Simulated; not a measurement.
# Charge state +1 of Be_H (site 2) in BeH2 (Ibam)

Wanted: the geometry of Be_H (site 2) at charge +1 in BeH2 (Ibam), and the states that it brings. We take a cell of 72 host atoms with 1 H taken out and 1 Be put in.

Calculated with an electronic-structure code; plane-wave PAW DFT, PBEsol; relaxation and single points of a defect supercell at fixed charge in a uniform background.

## (1) The structure

The cell holds 72 atoms: 25 Be and 47 H. Its edges and angles: a = 11.555 Å, b = 8.530 Å, c = 9.625 Å, α = 78.8°, β = 46.4°, γ = 54.8°. It derives from BeH2 (space group Ibam). Nearest the centre at fractional (0.539, 0.461, 0.280): Be55 at 0.00 Å, Be23 at 1.44 Å, Be14 at 1.44 Å, H70 at 2.33 Å, H66 at 2.33 Å, H43 at 2.34 Å, H41 at 2.34 Å, H35 at 2.38 Å. The cell carries charge +1.

The host's dielectric constants go in as inputs: (3.63, 3.74, 3.59) for the electrons alone, (4.37, 5.16, 5.26) with the ions, from a response run on this crystal (DFPT, PBEsol) at that run's own cell.

The cell's shortest repeat is 8.0 Å.

## (2) Relaxing the atoms, PBEsol

Each atom starts 0.05 Å or so off its site in a random direction: a symmetric start keeps its symmetry, and would miss off-centre moves and Jahn–Teller distortions. Forces are taken at one point at (¼, ¼, ¼). The cell holds 1 electron fewer than the neutral one, with a uniform background that keeps it neutral on the whole.

qp1.relax/input.yaml

```yaml
crystal:
  lattice:
    - [0.0, 8.75735955, 7.53777216]
    - [3.99332615, 0.0, 7.53777216]
    - [3.99332615, 8.75735955, 0.0]
  atoms:
    - { symbol: Be, position: [0.125, 0.625, 0.375] }
    - { symbol: Be, position: [0.375, 0.875, 0.625] }
    - { symbol: Be, position: [0.625, 0.125, 0.875] }
    - { symbol: Be, position: [0.875, 0.375, 0.125] }
    - { symbol: Be, position: [0.125, 0.625, 0.875] }
    - { symbol: Be, position: [0.375, 0.875, 0.125] }
    - { symbol: Be, position: [0.625, 0.125, 0.375] }
    - { symbol: Be, position: [0.875, 0.375, 0.625] }
    - { symbol: Be, position: [0.02468412, 0.47531588, 0.64340939] }
    - { symbol: Be, position: [0.27468412, 0.72531588, 0.89340939] }
    - { symbol: Be, position: [0.52468412, 0.97531588, 0.14340939] }
    - { symbol: Be, position: [0.77468412, 0.22531588, 0.39340939] }
    - { symbol: Be, position: [0.14340939, 0.35659061, 0.02468412] }
    - { symbol: Be, position: [0.39340939, 0.60659061, 0.27468412] }
    - { symbol: Be, position: [0.64340939, 0.85659061, 0.52468412] }
    - { symbol: Be, position: [0.89340939, 0.10659061, 0.77468412] }
    - { symbol: Be, position: [0.10659061, 0.89340939, 0.22531588] }
    - { symbol: Be, position: [0.35659061, 0.14340939, 0.47531588] }
    - { symbol: Be, position: [0.60659061, 0.39340939, 0.72531588] }
    - { symbol: Be, position: [0.85659061, 0.64340939, 0.97531588] }
    - { symbol: Be, position: [0.22531588, 0.77468412, 0.60659061] }
    - { symbol: Be, position: [0.47531588, 0.02468412, 0.85659061] }
    - { symbol: Be, position: [0.72531588, 0.27468412, 0.10659061] }
    - { symbol: Be, position: [0.97531588, 0.52468412, 0.35659061] }
    - { symbol: H, position: [0.16190418, 0.99209117, 0.24854513] }
    - { symbol: H, position: [0.41190418, 0.24209117, 0.49854513] }
    - { symbol: H, position: [0.66190418, 0.49209117, 0.74854513] }
    - { symbol: H, position: [0.91190418, 0.74209117, 0.99854513] }
    - { symbol: H, position: [0.00790883, 0.83809582, 0.40254049] }
    - { symbol: H, position: [0.25790883, 0.08809582, 0.65254049] }
    - { symbol: H, position: [0.50790883, 0.33809582, 0.90254049] }
    - { symbol: H, position: [0.75790883, 0.58809582, 0.15254049] }
    - { symbol: H, position: [0.24854513, 0.59745951, 0.66190418] }
    - { symbol: H, position: [0.49854513, 0.84745951, 0.91190418] }
    - { symbol: H, position: [0.74854513, 0.09745951, 0.16190418] }
    - { symbol: H, position: [0.99854513, 0.34745951, 0.41190418] }
    - { symbol: H, position: [0.09745951, 0.74854513, 0.99209117] }
    - { symbol: H, position: [0.34745951, 0.99854513, 0.24209117] }
    - { symbol: H, position: [0.59745951, 0.24854513, 0.49209117] }
    - { symbol: H, position: [0.84745951, 0.49854513, 0.74209117] }
    - { symbol: H, position: [0.21958051, 0.78041949, 0.46069034] }
    - { symbol: H, position: [0.46958051, 0.03041949, 0.71069034] }
    - { symbol: H, position: [0.71958051, 0.28041949, 0.96069034] }
    - { symbol: H, position: [0.96958051, 0.53041949, 0.21069034] }
    - { symbol: H, position: [0.21069034, 0.28930966, 0.46958051] }
    - { symbol: H, position: [0.46069034, 0.53930966, 0.71958051] }
    - { symbol: H, position: [0.71069034, 0.78930966, 0.96958051] }
    - { symbol: H, position: [0.96069034, 0.03930966, 0.21958051] }
    - { symbol: H, position: [0.03041949, 0.46958051, 0.78930966] }
    - { symbol: H, position: [0.28041949, 0.71958051, 0.03930966] }
    - { symbol: H, position: [0.53041949, 0.96958051, 0.28930966] }
    - { symbol: H, position: [0.78041949, 0.21958051, 0.53930966] }
    - { symbol: H, position: [0.03930966, 0.96069034, 0.78041949] }
    - { symbol: H, position: [0.28930966, 0.21069034, 0.03041949] }
    - { symbol: H, position: [0.53930966, 0.46069034, 0.28041949] }
    - { symbol: H, position: [0.78930966, 0.71069034, 0.53041949] }
    - { symbol: H, position: [0.15254049, 0.50145487, 0.25790883] }
    - { symbol: H, position: [0.40254049, 0.75145487, 0.50790883] }
    - { symbol: H, position: [0.65254049, 0.00145487, 0.75790883] }
    - { symbol: H, position: [0.90254049, 0.25145487, 0.00790883] }
    - { symbol: H, position: [0.00145487, 0.65254049, 0.58809582] }
    - { symbol: H, position: [0.25145487, 0.90254049, 0.83809582] }
    - { symbol: H, position: [0.50145487, 0.15254049, 0.08809582] }
    - { symbol: H, position: [0.75145487, 0.40254049, 0.33809582] }
    - { symbol: H, position: [0.24209117, 0.41190418, 0.84745951] }
    - { symbol: H, position: [0.49209117, 0.66190418, 0.09745951] }
    - { symbol: H, position: [0.74209117, 0.91190418, 0.34745951] }
    - { symbol: H, position: [0.99209117, 0.16190418, 0.59745951] }
    - { symbol: H, position: [0.08809582, 0.25790883, 0.00145487] }
    - { symbol: H, position: [0.33809582, 0.50790883, 0.25145487] }
    - { symbol: H, position: [0.58809582, 0.75790883, 0.50145487] }
    - { symbol: H, position: [0.83809582, 0.00790883, 0.75145487] }
  supercell: [1, 1, 1]
  defects: [{ substitution: { at: 54, symbol: Be } }]
total_charge: 1
basis:
  ecutwfc: 420
  xc_grid: 2
hamiltonian:
  xc: pbesol
kpoints:
  mp_grid: { grid: [1, 1, 1], shift: [0.25, 0.25, 0.25] }
scf:
  occupations: { method: fixed }
  max_iter: 80
output:
  forces: true
  charged_corrections: { epsilon: [3.63, 3.74, 3.59], static_epsilon: [4.37, 5.16, 5.26] }
relax:
  f_tol: 0.02
  max_steps: 80
  random_displacement: { amplitude: 0.05, seed: 2915 }
checkpoint:
  write: "../qp1.relax.run"
  compress: false
  write_wavefunctions: true
  write_every: 100000
```

On the command line:

```
$ dft run input.yaml --threads 4 --pin off --max-ram 7536MiB --backend cpu --events-out ev --progress --plain --runs-dir out
```

Numbers of over 12 decimals in the logs are rounded to 6 here.

The log of the run:

```text
[... repeated set-up lines and file paths are left out, and long positions are rounded to six places ...]
Engine: dft, aarch64-unknown-linux-gnu
Pseudopotentials: kind: paw
Pseudopotential: Be, paw, valence charge 2, recommended cutoff 420 eV (normal), Be.paw
Pseudopotential: H, paw, valence charge 1, recommended cutoff 420 eV (normal), H.paw
Functional definition: PBEsol
  exchange = pbesol_x
  correlation = pbesol_c
Crystal: 72 atoms, lattice volume = 527.207 Å³
Basis set: ecut = 420 eV, 10305 PW (Γ), exchange–correlation on 160×120×144 points (8 copies of the dense FFT grid, shifted against one another)
Bands: 120, of which v1, the nominal top of the filled ones, is band 48 counted from 1 (47 counted from 0)
Symmetry: 1 space group operations
k-points: 1
Non-local potential: Be, projectors of the file, l = 0: 2, l = 1: 2, l = 2: 1
Non-local potential: H, projectors of the file, l = 0: 2, l = 1: 1
PAW form: soft (Blöchl's): semilocal exchange-correlation on the pseudo side does not see the compensation charge
PAW frozen core: Be, regenerated for the run's functional, and the local potential with it (the file was generated under x = pbe(κ = 0.804, μ = 0.219515), c = pbe(β = 0.066725))
PAW one-centre angular grid: Be, 110 points (default); XC on 64 Gauss nodes
PAW one-centre angular grid: H, 110 points (default); XC on 64 Gauss nodes
Initial density: superposition of atomic densities (neutral atoms scaled as one to the charged cell's electrons: chi_scale 0, normalization atom), corrected by the library's trained network
Initial wavefunctions: pseudopotential atomic-orbital guess
Functional: x = pbesol(κ = 0.804, μ = 0.123457), c = pbesol(β = 0.046)
SCF iter   1: F=—  HF=-2988.004382 eV  |F-HF|=—  |Δ(HF+E_count)|=         —  Δρ=9.48e-3  dr2=7.79e-1  ethr=1.77e-3  ⟨swp⟩=6.0  Hψ=501  notcnv=0  defer=69
preconditioner: auto → Resta (q_TF=auto, 2.054 Å⁻¹)  ε∞=2.7  [insulator: Δε(μ)=2.551 eV  Ē_g=12.006 eV  n_scr=78 (ndim 8)  ℏωp=15.8 eV  f_vac=0.000  ε∞_Penn≈2.7]
SCF iter   2: F=—  HF=-2987.808277 eV  |F-HF|=—  |Δ(HF+E_count)|=   1.96e-1  Δρ=4.78e-3  dr2=1.33e-1  ethr=8.11e-4  ⟨swp⟩=2.0  Hψ=130  notcnv=0  defer=70
SCF iter   3: F=—  HF=-2987.775902 eV  |F-HF|=—  |Δ(HF+E_count)|=   3.24e-2  Δρ=1.01e-3  dr2=7.31e-3  ethr=1.39e-4  ⟨swp⟩=2.0  Hψ=83  notcnv=0  defer=70
SCF iter   4: F=—  HF=-2987.776496 eV  |F-HF|=—  |Δ(HF+E_count)|=   5.95e-4  Δρ=3.50e-4  dr2=8.88e-4  ethr=7.61e-6  ⟨swp⟩=4.0  Hψ=171  notcnv=0  defer=70
SCF iter   5: F=—  HF=-2987.776695 eV  |F-HF|=—  |Δ(HF+E_count)|=   1.99e-4  Δρ=1.20e-4  dr2=1.19e-4  ethr=9.25e-7  ⟨swp⟩=3.0  Hψ=106  notcnv=0  defer=70
SCF iter   6: F=-2987.776730 eV  HF=-2987.776725 eV  |F-HF|=4.59e-6  |Δ(HF+E_count)|=   3.01e-5  Δρ=2.92e-5  dr2=6.19e-6  ethr=1.04e-8  ⟨swp⟩=2.0  Hψ=277  notcnv=0
SCF 1 converged in 6 iterations: F = -2987.776730 eV  dr2 = 6.19e-6
  greatest PAW one-centre occupation: 0.611 electrons in one spin orbital (limit 2), on the Be atom at site 54 (counted from 0), in its partial waves of l = 0
relax step   1: F+E_penalty+E_count = -2987.77672968 eV  Δ(F+E_penalty+E_count) = +0.000e0 eV  max|allowed force component| = 1.640e1 eV/Å  Δτ_max = 0.0000 Å  (6 SCF iters, dr2 threshold 1.00e-5 eV, accepted)
[... the SCF cycles and remarks between the steps are left out from here to the last step ...]
relax step   2: F+E_penalty+E_count = -2992.42434840 eV  Δ(F+E_penalty+E_count) = -4.648e0 eV  max|allowed force component| = 7.554e0 eV/Å  Δτ_max = 0.1947 Å  (5 SCF iters, dr2 threshold 1.00e-4 eV, accepted)
relax step   3: F+E_penalty+E_count = -2994.57732573 eV  Δ(F+E_penalty+E_count) = -2.153e0 eV  max|allowed force component| = 3.810e0 eV/Å  Δτ_max = 0.1947 Å  (5 SCF iters, dr2 threshold 1.00e-4 eV, accepted)
relax step   4: F+E_penalty+E_count = -2995.56946140 eV  Δ(F+E_penalty+E_count) = -9.921e-1 eV  max|allowed force component| = 2.265e0 eV/Å  Δτ_max = 0.1947 Å  (6 SCF iters, dr2 threshold 1.00e-4 eV, accepted)
relax step   5: F+E_penalty+E_count = -2996.15416811 eV  Δ(F+E_penalty+E_count) = -5.847e-1 eV  max|allowed force component| = 1.404e0 eV/Å  Δτ_max = 0.1949 Å  (6 SCF iters, dr2 threshold 1.00e-4 eV, accepted)
relax step   6: F+E_penalty+E_count = -2996.60901518 eV  Δ(F+E_penalty+E_count) = -4.548e-1 eV  max|allowed force component| = 1.025e0 eV/Å  Δτ_max = 0.2000 Å  (5 SCF iters, dr2 threshold 1.00e-4 eV, accepted)
relax step   7: F+E_penalty+E_count = -2996.95912525 eV  Δ(F+E_penalty+E_count) = -3.501e-1 eV  max|allowed force component| = 3.658e-1 eV/Å  Δτ_max = 0.1947 Å  (5 SCF iters, dr2 threshold 1.00e-4 eV, accepted)
relax step   8: F+E_penalty+E_count = -2997.06814897 eV  Δ(F+E_penalty+E_count) = -1.090e-1 eV  max|allowed force component| = 2.918e-1 eV/Å  Δτ_max = 0.2000 Å  (5 SCF iters, dr2 threshold 1.70e-5 eV, accepted)
relax step   9: F+E_penalty+E_count = -2997.09880859 eV  Δ(F+E_penalty+E_count) = -3.066e-2 eV  max|allowed force component| = 8.187e-2 eV/Å  Δτ_max = 0.0860 Å  (5 SCF iters, dr2 threshold 1.08e-5 eV, accepted)
relax step  10: F+E_penalty+E_count = -2997.10583704 eV  Δ(F+E_penalty+E_count) = -7.028e-3 eV  max|allowed force component| = 2.371e-2 eV/Å  Δτ_max = 0.0242 Å  (5 SCF iters, dr2 threshold 5.28e-7 eV, accepted)
SCF iter   1: F=—  HF=-2997.106877 eV  |F-HF|=—  |Δ(HF+E_count)|=         —  Δρ=6.85e-4  dr2=1.68e-3  ethr=2.26e-5  ⟨swp⟩=5.0  Hψ=216  notcnv=0  defer=70
SCF iter   2: F=—  HF=-2997.106540 eV  |F-HF|=—  |Δ(HF+E_count)|=   3.37e-4  Δρ=3.48e-4  dr2=4.12e-4  ethr=1.75e-6  ⟨swp⟩=1.0  Hψ=128  notcnv=0  defer=70
SCF iter   3: F=—  HF=-2997.106431 eV  |F-HF|=—  |Δ(HF+E_count)|=   1.09e-4  Δρ=1.56e-5  dr2=1.23e-6  ethr=4.29e-7  ⟨swp⟩=2.0  Hψ=100  notcnv=0  defer=68
SCF iter   4: F=—  HF=-2997.106469 eV  |F-HF|=—  |Δ(HF+E_count)|=   3.75e-5  Δρ=3.84e-6  dr2=8.42e-8  ethr=1.04e-10  ⟨swp⟩=4.0  Hψ=266  notcnv=0
SCF iter   5: F=-2997.106469 eV  HF=-2997.106469 eV  |F-HF|=1.58e-9  |Δ(HF+E_count)|=   4.89e-8  Δρ=6.25e-7  dr2=3.16e-9  ethr=8.78e-11  ⟨swp⟩=1.0  Hψ=224  notcnv=0
SCF 11 converged in 5 iterations: F = -2997.106469 eV  dr2 = 3.16e-9
relax step  11: F+E_penalty+E_count = -2997.10646885 eV  Δ(F+E_penalty+E_count) = -6.318e-4 eV  max|allowed force component| = 1.096e-2 eV/Å  Δτ_max = 0.0085 Å  (5 SCF iters, accepted)
NSCF: frozen V_eff on 1 k-points
the band table was solved once a step of the walk had ended and its energy, with any forces and stress, was formed, with the checks that follow a solve (821 applications of the Hamiltonian). They found nothing against the state; [...]
SCF converged after 5 iterations
Free energy (F): -2997.106469 eV
Harris-Foulkes:  -2997.106469 eV  (|F-HF|=1.58e-9)
Internal energy: -2997.106469 eV  (E = F + TS)
E sigma→0 (E₀):  -2997.106469 eV
Fermi energy:    0.257578 eV
--- Per-component energies (eV) ---
  E_band       = -319.609624
  E_kinetic    = 1124.245015
  E_local      = -985.643317  (includes V_loc(G=0)·N_el)
  E_nonlocal   = 185.592255
  E_hartree    = 225.557370
  E_xc         = -882.561137
  E_vxc        = -1030.803650  (∫ρ·V_xc dr)
  E_paw        = -1454.157863  (= ΣΔE_a)
  E_vpaw       = -64.054836  (= ΣTr[D̂ρ^β])
  E_aug_tail   = -0.059821  (compensation charges beyond the density's cutoff)
  E_ewald      = -1210.317254
  E_core_change = 0.238283  (= ΣΔE_core)
  E_smearing   = -0.000000  (= −TS)
  E_closure    = 0.000000  (closes the sum)
  E_deformation_potential = 9.291852  (in the stress; not in F)
  Σ components = -2997.106469   (vs F -2997.106469, Δ=0.00e0)
--- Forces (eV/Å), atoms counted from 1 ---
  atom   1  Be     0.00071703    -0.00042022    -0.00130111
  atom   2  Be     0.00663057    -0.00039460     0.00506137
  [... 11 atoms left out ...]
  atom  14  Be     0.00280850    -0.00020442     0.00078259
  [... 8 atoms left out ...]
  atom  23  Be    -0.00250695     0.00029847     0.00039534
  [... 11 atoms left out ...]
  atom  35  H      0.00112025    -0.00364725     0.00081071
  [... 5 atoms left out ...]
  atom  41  H     -0.00450838    -0.00575855     0.00002850
  [... 1 atom left out ...]
  atom  43  H      0.00209638     0.00183559    -0.00158399
  [... 11 atoms left out ...]
  atom  55  Be    -0.00459783     0.01054022     0.00749012
  [... 2 atoms left out ...]
  atom  58  H     -0.01096493    -0.00141499    -0.00753131
  [... 1 atom left out ...]
  atom  60  H      0.00035592    -0.00405766    -0.00183195
  [... 5 atoms left out ...]
  atom  66  H      0.00186361    -0.00129002     0.00005349
  [... 3 atoms left out ...]
  atom  70  H     -0.00061593     0.00270647     0.00208218
  [... 2 atoms left out ...]
  max |Σ_I F_I| component: 5.79e-6 eV/Å
--- Charged-cell corrections in eV (Makov–Payne, q = +1.000 e, ε = [4.370, 5.160, 5.260]) ---
  F (periodic)     = -2997.106469  (uncorrected; the corrections below are reported, never added to it)
  E_corr1          = +0.519439  (monopole, q²α_M/2ε̄L, of the cell on which ε is isotropic)
  F Makov-Payne    = -2996.587030  (F + E_corr1; no measured alignment; for a localised charge, not one spread in a band: unchecked)
  no potential alignment in this run, which stands beside a crystal: run the host's input off dft write-host-input, and read the two finished runs by dft place-levels (neither reads a slab, a wire or a sheet, whose cell leaves a vacuum)
--- Band table (eV) ---
  k-point 0: bands = ["-8.2122", "-7.1309", "-6.8206", "-6.4548", [... 112 left out ...] "12.3507", "12.4805", "12.6228", "12.6851"]
--- Relaxed structure (11 steps of the walk, 11 accepted, 0 SCFs on fresh bases) ---
  F+E_penalty+E_count = -2997.10646885 eV   max|allowed force component| = 1.096e-2 eV/Å
  atoms:
    - { symbol: Be, position: [0.127948, 0.624960, 0.373880] }
    - { symbol: Be, position: [0.381983, 0.871998, 0.619275] }
    [... 11 atoms left out ...]
    - { symbol: Be, position: [0.404687, 0.592235, 0.275999] }
    [... 8 atoms left out ...]
    - { symbol: Be, position: [0.717293, 0.279699, 0.111128] }
    [... 11 atoms left out ...]
    - { symbol: H, position: [0.761237, 0.088521, 0.146985] }
    [... 5 atoms left out ...]
    - { symbol: H, position: [0.215974, 0.778492, 0.454452] }
    [... 1 atom left out ...]
    - { symbol: H, position: [0.707920, 0.285221, 0.969488] }
    [... 11 atoms left out ...]
    - { symbol: Be, position: [0.526303, 0.470220, 0.418459] }
    [... 2 atoms left out ...]
    - { symbol: H, position: [0.418399, 0.721583, 0.498829] }
    [... 1 atom left out ...]
    - { symbol: H, position: [0.907238, 0.239994, -0.003730] }
    [... 5 atoms left out ...]
    - { symbol: H, position: [0.497872, 0.655288, 0.103239] }
    [... 3 atoms left out ...]
    - { symbol: H, position: [0.342654, 0.502466, 0.252457] }
    [... 2 atoms left out ...]
```

It took 29 s on 4 threads of Arm Neoverse V1, shared host; peak memory 0.75 GiB.

Step by step:

```
step  energy less that of the first step (eV)  largest force component (eV/Å)
   1                                   0.0000                         16.3992
   2                                  -4.6476                          7.5539
   3                                  -6.8006                          3.8098
   4                                  -7.7927                          2.2647
   5                                  -8.3774                          1.4039
   6                                  -8.8323                          1.0254
   7                                  -9.1824                          0.3658
   8                                  -9.2914                          0.2918
   9                                  -9.3221                          0.0819
  10                                  -9.3291                          0.0237
  11                                  -9.3297                          0.0110
```

The atoms that moved most (Å, from the sites as typed, ahead of the random displacement, the mean shift of all atoms taken out):

```
atom      dx      dy      dz  length
Be55   0.587   1.096  -0.022   1.243
 H64   0.080  -0.213  -0.082   0.242
 H67   0.145   0.123   0.148   0.241
 H30  -0.123  -0.172  -0.111   0.239
 H39   0.083  -0.173   0.106   0.219
 Be4  -0.040  -0.208   0.013   0.212
 H58  -0.158   0.060  -0.101   0.197
 H33  -0.160   0.093   0.065   0.196
```

The largest force component ends at 0.0110 eV/Å, within the tolerance of 0.02 eV/Å. The energy fell by 9.33 eV, counted from the randomly displaced start.

Neighbours of Be55 at the end:

```
atom  distance (Å)
 H39         1.587
 H64         1.606
 H33         1.716
 H58         1.727
Be21         2.189
Be23         2.234
Be12         2.267
Be14         2.314
```

[end of part 1 of 2]

[Logs are printed without paths, hosts, clocks, repeated set-up lines and the standing remarks that a program may print on its own settings, such as how far it seeks lower states.]

[Hosts, paths, dates, database ids (printed as entryN), source tags and the programs' standing remarks are cut or masked in the printed files.]

[A defect's name tells the site on which it was built; relaxed atoms can leave that site.]

[For some hosts the program warned that the k-mesh of the response run may be too coarse for force constants and the static dielectric constant; such warnings are not shown here.]
